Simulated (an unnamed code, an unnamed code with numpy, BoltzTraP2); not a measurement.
## SiC (Moissanite 6H): polar coupling, polarons and model mobilities

Wanted: Fröhlich constants, polaron energies and a first estimate of mobilities in SiC (Moissanite 6H).

Main program and level: unnamed code; DFT PBEsol, scalar-relativistic, plane waves, PAW.

**What experiment says.**

“Lattice Defects and Exfoliation Efficiency of 6H-SiC via H2+ Implantation at Elevated Temperature” (2020, pmc:7765353) quotes from earlier work for SiC, 6H polytype (as-grown research grade wafer, Si-face (0001), before implantation, 300 K): Raman mode (A1(LA), lower-frequency line) 504 cm⁻¹ [paper calls it second-order, but it is a folded longitudinal acoustic first-order mode]; Raman mode (A1(LA), higher-frequency line) 513 cm⁻¹ [paper calls it second-order, but it is a folded longitudinal acoustic first-order mode].

This is a report of a sequence of runs, with most program output left out.

The database entry behind the starting cell differs from later determinations by our own check (an axis about 0.5 % long against later determinations), so it need not match the best structure at ambient conditions.

### 1. Set-up

It takes space group P6_3mc (No. 186, hexagonal). Conventional cell: a = 3.095 Å, b = 3.095 Å, c = 15.170 Å, α = 90.00°, β = 90.00°, γ = 120.00°. Nearest to Si lie 4 C at 1.90 Å. Si has 4 C at 1.90 Å nearest. Nearest to C lie 4 Si at 1.90 Å. C has 4 Si at 1.90 Å nearest. Nearest to C lie 4 Si at 1.90 Å. Farther neighbours are not listed.

### 2. The cell as tabulated

The cell keeps its given size, so that the results do not carry the functional's error in volume. The ions relax in it.

Input file input.yaml:

```yaml
crystal:
  lattice:
    - [3.095, 0.0, 0.0]
    - [-1.5475, 2.680349, 0.0]
    - [0.0, 0.0, 15.17]
  atoms:
    - { symbol: Si, position: [0.0, 0.0, 0.125] }
    - { symbol: Si, position: [0.0, 0.0, 0.625] }
    - { symbol: Si, position: [0.333333, 0.666667, 0.2917] }
    - { symbol: Si, position: [0.666667, 0.333333, 0.7917] }
    - { symbol: Si, position: [0.333333, 0.666667, 0.9583] }
    - { symbol: Si, position: [0.666667, 0.333333, 0.4583] }
    - { symbol: C, position: [0.0, 0.0, 0.0] }
    - { symbol: C, position: [0.0, 0.0, 0.5] }
    - { symbol: C, position: [0.333333, 0.666667, 0.1667] }
    - { symbol: C, position: [0.666667, 0.333333, 0.6667] }
    - { symbol: C, position: [0.333333, 0.666667, 0.8333] }
    - { symbol: C, position: [0.666667, 0.333333, 0.3333] }
kpoints:
  mp_grid: { grid: [12, 12, 2] }
hamiltonian:
  xc: pbesol
scf:
  occupations: { method: gaussian, width: 0.02 }
output:
  forces: true
  stress: true
  eigenvalues: true
  populations: true
  write_density: true
  write_potential: true
  elf: true
  volumetric_format: npy
relax:
  adjacent_minimum: "off"
  f_tol: 0.001
  max_steps: 60
```

On the command line:

```console
$ dft run input.yaml --threads 4 --pin off --max-ram 16384MiB --backend cpu --events-out ev --progress --plain --runs-dir out
```

Wall time 18 s (4 threads of Arm Neoverse V2, shared host); peak memory 0.49 GiB.

The steps of the relaxation:

```csv
step,energy less that of the first step (eV),largest force component (eV/Å)
1,0.0000,0.1432
2,-0.0007,0.0656
3,-0.0009,0.0095
4,-0.0009,0.0021
5,-0.0009,0.0000
```

The run keeps the 12 symmetry operations that it works with, so distortions that break them were not tested.

Numbers from this step:

```
free energy                         : -5212.2332 eV
pressure                            : -3.156 GPa
energy per atom                     : -434.3528 eV
volume per atom                     : 10.49 Å³
VBM k                               : 0, 0, 0
CBM k                               : 0, -0.5, 0
gap on the ground-state mesh        : 1.927 eV
direct gap on the ground-state mesh : 3.025 eV
```

First to last step the energy falls by 0.001 eV; the largest move, 0.005 Å, is that of C7 and 1 other atom alike.

### 3. Effective masses

Central differences along 13 directions give the curvature at each extremum. Two step lengths are used, which the caption names.

Input file input.yaml:

```yaml
crystal:
  lattice:
    - [3.0950002167, 0.0, 0.0]
    - [-1.5475001083, 2.6803488124, 0.0]
    - [0.0, 0.0, 15.17]
  atoms:
    - { symbol: Si, position: [0.0, 0.0, 0.1250583494] }
    - { symbol: Si, position: [0.0, 0.0, 0.6250583494] }
    - { symbol: Si, position: [0.3333333333, 0.6666666667, 0.2918384344] }
    - { symbol: Si, position: [0.6666666667, 0.3333333333, 0.7918384344] }
    - { symbol: Si, position: [0.3333333333, 0.6666666667, 0.9583279452] }
    - { symbol: Si, position: [0.6666666667, 0.3333333333, 0.4583279452] }
    - { symbol: C, position: [0.0, 0.0, -0.0003377884] }
    - { symbol: C, position: [0.0, 0.0, 0.4996622116] }
    - { symbol: C, position: [0.3333333333, 0.6666666667, 0.1668127793] }
    - { symbol: C, position: [0.6666666667, 0.3333333333, 0.6668127793] }
    - { symbol: C, position: [0.3333333333, 0.6666666667, 0.83330028] }
    - { symbol: C, position: [0.6666666667, 0.3333333333, 0.33330028] }
kpoints:
  mp_grid: { grid: [12, 12, 2] }
hamiltonian:
  xc: pbesol
scf:
  occupations: { method: gaussian, width: 0.01 }
  n_extra_bands: 18
output:
  eigenvalues: true
  eigenstates:
    kpoints:
      - [0.0, -0.5, 0.241761712]
      - [0.003940677, -0.501970338, 0.241761712]
      - [0.0, -0.496587274, 0.241761712]
      - [0.0, -0.5, 0.261076756]
      - [0.002786479, -0.498980078, 0.241761712]
      - [0.002786479, -0.503806401, 0.241761712]
      - [0.002786479, -0.50139324, 0.25541951]
      - [0.002786479, -0.50139324, 0.228103913]
      [... 98 more points cut here ...]
checkpoint:
  read: start.run
  write: ck
  compress: false
  write_wavefunctions: false
  write_every: 100000
```

Run time: 15 s. Hardware: 4 threads; peak memory 0.57 GiB.

Numbers from this step:

- free energy: -5212.2333 eV
- gap: 1.919 eV
- least direct gap at the extrema: 3.068 eV

Principal masses from central differences at 0.008 and 0.03 1/Å; none where several bands meet, where no mass tensor could be fitted or where the gap at the point is too small for a parabola. Band extrema:

```csv
band,point,k1,k2,k3,valleys in the zone,degeneracy,E - E_VBM (eV),direct gap there (eV),m1 (m_e),m2 (m_e),m3 (m_e),DOS mass of one valley (m_e),conductivity mass (m_e),non-parabolicity (1/eV)
conduction,"(0,-0.5,0.24)",0,-0.5,0.2418,6,1,1.919,3.068,0.234,0.743,1.47,0.635,0.476,-
valence,Γ,0,0,0,1,2,0,4.981,-,-,-,-,-,-
```

The refined gap is 1.919 eV, 8 meV under the value on the ground-state mesh, which misses an extremum.

### 4. Deformation potentials

Levels of different cells share no zero. Differences between bands need none; single edges are taken against the potential at the nuclei.

This step: DFT PBEsol, scalar-relativistic, plane waves, PAW (unnamed code with numpy post-processing).

Numbers from this step:

* modulus for uniform scaling (Voigt): 209.7 GPa
* conduction volume potential: 3.549 eV, from the electrostatic potential at the nuclei
* valence volume potential: 3.459 eV, from the electrostatic potential at the nuclei
* longitudinal constants: 476.1, 476.1, 525.9 GPa, along x, y and z of the run's Cartesian frame, ions relaxed
* bulk modulus: 209.7 GPa
* volume deformation potential of the gap: 0.09 eV, dE_gap/dlnV
* pressure coefficient of the gap: -0.4 meV/GPa

Central differences at +-0.005; hydro per unit volume strain; mean over a degenerate set; potential at the nuclei: smooth potential under a Gaussian of 0.2 Å, mean over atoms; neither reference gives absolute potentials; axial rows are left out, since a level close to the edge can cross it under strain. Deformation, by row:

```csv
strain,band,point,kx (Å⁻¹),ky (Å⁻¹),kz (Å⁻¹),"dE/d(strain), from the electrostatic potential at the nuclei (eV)",the same from the deepest semicore band (eV),lowest branch less the mean (eV),highest branch less the mean (eV)
hydro,conduction,"(0,-0.5,0.24)",-1.015,0.586,-0.1,3.549,-,-,-
hydro,valence,Γ,0,0,0,3.459,-,0,0
```

One per cent more volume, by uniform scaling, moves the gap of 1.92 eV by +1 meV.

### 5. Linear response at Γ

The response to fields and displacements at Γ gives ε∞, the Born charges and the optical modes.

This step: DFT PBEsol, scalar-relativistic, plane waves, PAW (unnamed code).

input.yaml, the sections that differ from step 3:

```yaml
scf:
  occupations: { method: fixed }
output:
  eigenvalues: true
phonons:
  method: dfpt
  dielectric: true
  rigid_motions: translations
# crystal, kpoints, hamiltonian: as in step 3
# checkpoint: removed
```

Wall time 2.5 min (4 threads); peak memory 1.9 GiB; 9.6 min of CPU time.

This step gave:

| Item | Value |
| --- | --- |
| free energy | -5212.2332 eV |
| point group | 6mm |

ε∞:

```
7.14 0.00 0.00
0.00 7.14 0.00
0.00 0.00 7.39
```

ε₀ (ions relaxed, fixed cell):

```
10.51  0.00  0.00
 0.00 10.51  0.00
 0.00  0.00 11.01
```

Born charge (rows field, columns displacement) (e), principal values of the symmetric part by kind of site:

```csv
atom,atoms with these values,low,middle,high,mean
Si1,2,2.60,2.68,2.68,2.65
Si3,2,2.71,2.71,2.79,2.74
Si5,2,2.69,2.69,2.88,2.75
C7,2,-2.71,-2.71,-2.70,-2.71
C9,2,-2.81,-2.67,-2.67,-2.72
C11,2,-2.76,-2.69,-2.69,-2.72
```

In full for C11:

```
-2.69  0.00  0.00
 0.00 -2.69  0.00
 0.00  0.00 -2.76
```

Transverse modes. Lines of the infrared spectrum (strongest = 100):

```csv
position (cm⁻¹),lines merged,"IR intensity ((D/A)^2/amu), degenerate modes summed, relative"
139,1,0.0
144,1,0.0
225,1,0.0
230,1,0.0
255,1,0.0
272,1,0.0
275,1,0.0
489,1,0.1
497,1,0.0
594,1,0.0
746,1,0.0
749,1,0.1
756,1,0.0
766,2,52
767,1,0.0
774,1,100
811,1,0.0
857,1,0.1
861,1,0.0
912,1,0.0
919,1,0.0
```

No LO-TO term; unit eigenvectors of the mass-weighted matrix. Modes at Γ, with each element's share of the kinetic energy:

```csv
mode,frequency (cm⁻¹),symmetry,Si %,C %
1,0.0,-,70,30
2,0.0,-,70,30
3,0.0,-,70,30
4,139.3,E2,71,29
5,139.3,E2,71,29
6,143.6,E2,71,29
7,143.6,E2,71,29
8,225.1,E1,73,27
9,225.1,E1,73,27
10,230.4,E1,74,26
11,230.4,E1,74,26
12,254.9,E2,74,26
13,254.9,E2,74,26
14,272.3,B1,72,28
15,274.7,B1,72,28
16,488.7,A1,82,18
17,496.7,A1,82,18
18,593.7,B1,100,0
19,746.3,E2,26,74
20,746.3,E2,26,74
21,749.1,E1,27,73
22,749.1,E1,27,73
23,756.5,E1,26,74
24,756.5,E1,26,74
25,765.5,-,30,70
26,766.1,-,29,71
27,766.1,-,29,71
28,767.3,-,28,72
29,767.3,-,28,72
30,774.5,E1,30,70
```

Displacements in mode 5 (139.3 cm⁻¹), the largest set to 1:
```
Si1 -0.70 -0.02  0.00
Si2  0.70  0.02  0.00
Si3 -1.00 -0.02  0.00
Si4  1.00  0.02  0.00
Si5  0.32  0.01  0.00
Si6 -0.32 -0.01  0.00
C7   0.20  0.00  0.00
C8  -0.20  0.00  0.00
C9  -0.76 -0.02  0.00
C10  0.76  0.02  0.00
C11  0.93  0.02  0.00
C12 -0.93 -0.02  0.00
```

Displacements in mode 28 (767.3 cm⁻¹), the largest set to 1:
```
Si1  0.43  0.00  0.00
Si2 -0.43  0.00  0.00
Si3  0.13  0.00  0.00
Si4 -0.13  0.00  0.00
Si5  0.33  0.00  0.00
Si6 -0.33  0.00  0.00
C7  -0.89  0.00  0.00
C8   0.89  0.00  0.00
C9  -1.00  0.00  0.00
C10  1.00  0.00  0.00
C11  0.19  0.00  0.00
C12 -0.19  0.00  0.00
```

The ions raise the dielectric constant from 7.22 to 10.7, as means over the axes. At Γ itself the modes leave out the LO-TO term; with it the longitudinal polar modes lie above their transverse partners.

### 6. Polaron and mobility models

The masses and dielectric data now enter closed formulas: Feynman's polaron for polar coupling, and, with the potentials and the stiffness, relaxation times for acoustic, polar and impurity scattering.

This step: DFT PBEsol, scalar-relativistic, plane waves, PAW (unnamed code with numpy post-processing).

Numbers from this step:

```
electron hydrogenic level          : 56.8 meV, effective-mass donor or acceptor, conductivity mass and static constant
electron bohr radius               : 11.9 Å
Fröhlich estimate of the gap shift : -118.7 meV, zero-point, weak-coupling estimate
```

Parabolic valleys; elastic rates added, polar scattering with in-scattering (Rode's ladder). Holes at 300 K, model:

```csv
n = N_ionised (cm^-3),mobility (cm²/Vs),|S| (uV/K),conductivity (S/cm),power factor (uW/cm K²)
1.00e15,253,1178,0.0405,0.0562
1.00e16,244,983,0.39,0.377
1.00e17,206,796,3.31,2.09
1.00e18,126,619,20.1,7.72
1.00e19,53.8,436,86.2,16.4
1.00e20,30.1,229,482,25.3
```

Isotropic Froehlich model, one effective LO mode; binding, v, w, mass and radius near 0 K, while the mobility takes v and w at 300 K. Polarons, by row:

```csv
carrier,Froehlich alpha,alpha hw (meV),Feynman binding energy (meV),v,w,model mass v²/w² (band masses),radius (Å),Hellwarth mobility at 300 K (cm²/Vs)
electron,0.386,44.9,45.4,2.99,2.9,1.06,29.6,646
hole,0.635,73.8,74.8,3.02,2.87,1.11,14,145
```

300 K, model. The mobility, hole, mobility by carriers:

```csv
carriers (cm^-3),"mobility, hole, mobility (cm²/Vs)"
1.0e15,253
1.0e16,244
1.0e17,206
1.0e18,126
1.0e19,53.8
1.0e20,30.1
```

Models at n = N_ionised = 1e16 cm^-3; no intervalley or optical deformation scattering. Electron mobility, Hellwarth polaron against temperature:

```csv
temperature (K),"electron mobility, Hellwarth polaron (cm²/Vs)"
100,1.9e6
150,31400
200,4310
300,646
400,263
500,156
700,87.2
```

Models at n = N_ionised = 1e16 cm^-3; no intervalley or optical deformation scattering. Table of hole mobility by temperature; values in cm²/Vs:

```csv
temperature (K),Hellwarth polaron,acoustic,polar optical,impurity,total
100,4.4e5,2390,5.2e6,5840,1260
150,7070,1300,59800,9600,906
200,970,844,6430,13700,610
300,145,460,656,23000,244
400,59.1,299,195,33300,110
500,35.1,214,89.9,44400,60
700,19.6,129,35.5,69000,27.1
```

Formulas: α = (e²/4πε₀ħ)(1/ε∞ − 1/ε₀)√(m/2ħω) with the density-of-states mass of one valley; Feynman's variational v and w at temperature (Ōsaka), with Hellwarth's mobility on the conductivity mass; acoustic rate ∝ D² kT g(E)/C; Brooks–Herring impurities; elastic rates added at each energy, and the polar term solved with its in-scattering on Rode's ladder of energies E ± ħω; hydrogenic level 13.6 eV · m/ε₀² on the conductivity mass. The relaxation-time rows were computed again from the same inputs, since a first pass had left out the in-scattering and read low.

The models took:

| Quantity | Value |
| --- | --- |
| masses from | DFT PBEsol, scalar-relativistic, plane waves, PAW  |
| coupling from | DFT PBEsol, scalar-relativistic, plane waves, PAW  |
| ε∞ | 7.221  |
| ε static | 10.68  |
| LO energy | 116.3 meV, effective (Hellwarth-Biaggio B) |
| longitudinal modulus | 492.7 GPa |
| potential reference | electrostatic potential at the nuclei  |
| electron DOS mass | 0.635 m_e, one valley and band |
| electron conductivity mass | 0.476 m_e |
| electron valleys or bands | 6  |
| hole DOS mass | 1.71 m_e, one valley and band |
| hole conductivity mass | 1.22 m_e |
| hole valleys or bands | 2  |
| hole deformation potential | 4.9 eV (0.5 at least) |

### 7. Outcome

```json
{
 "electron polaron": "α = 0.386, binding 45.4 meV, Hellwarth mobility (polar modes) 646 cm²/Vs at 300 K",
 "hole polaron": "α = 0.635, binding 74.8 meV, Hellwarth mobility (polar modes) 145 cm²/Vs at 300 K",
 "hole mobility, model, 300 K, 1e17 cm⁻³": "206 cm²/Vs",
 "electron hydrogenic level": "56.8 meV, effective-mass donor or acceptor, conductivity mass and static constant",
 "electron bohr radius": "11.9 Å",
 "Fröhlich estimate of the gap shift": "-118.7 meV, zero-point, weak-coupling estimate"
}
```

**Reading.** The relaxation-time mobilities include in-scattering, computed again from the inputs after a first pass without it. Both carriers couple weakly to the polar modes (α under 1), and a band picture holds. No relaxation-time mobility is given for the electron: the model takes no shear part into its acoustic potential for this edge. The continuum model cannot tell whether a carrier traps itself on a few atoms, as holes do in many halides and oxides. Two models stand side by side: the polaron model dresses the carrier and counts polar modes alone, while the relaxation-time model keeps the bare mass and adds acoustic and impurity scattering, so their mobilities need not agree. Hellwarth's formula also reads low where kT is well under the phonon energy, by about 3kT/2ħω. For holes at 300 K and 1e16 cm⁻³ the acoustic scattering limits the model's mobility. The masses differ strongly by direction, which one averaged mobility hides. These are closed-form models on parabolic, isotropic bands, good for trends. They leave out intervalley, optical deformation and piezoelectric scattering, so where polar coupling is weak the mobilities can be several times too high, for holes up to ten times. Semilocal functionals usually give gaps that are too small, and light masses that are too light along with them. The cell is held at the given size, where this functional leaves a pressure of -3.2 GPa; gaps, masses and elastic constants belong to that cell. Below cubic symmetry pressure strains the axes unequally, so the pressure coefficient is built from the potentials along the axes and differs from −a/B.

Computed beside measured:

| quantity | measured | PBEsol |
| --- | --- | --- |
| Raman mode, A1(LA), lower-frequency line (cm⁻¹) | 504 | 489 (-3.0 %) |
| Raman mode, A1(LA), higher-frequency … (cm⁻¹) | 513 | 497 (-3.2 %) |

Measured values from pmc:7765353 (2020).

How well it matches: The Raman mode is off by -3.0 %: fair agreement. The Raman mode is off by -3.2 %: fair agreement. The grades are ours: good and fair within 3 and 7 % for the Raman mode. 3 further measured lines are left out: they lack a usable label, or no computed mode of their label or degeneracy could be paired (by label, or within 15 % without labels). Zero-point motion and thermal motion (measured at up to 300 K) are not in the computed Raman mode.

[Launcher and loader lines and one remark on files are left out of these logs.]

[Logs are printed without paths, hosts, clocks, repeated set-up lines and the standing remarks that a program may print on its own settings, such as how far it seeks lower states.]

[Hosts, paths, dates, database ids (printed as entryN), source tags and the programs' standing remarks are cut or masked in the printed files.]
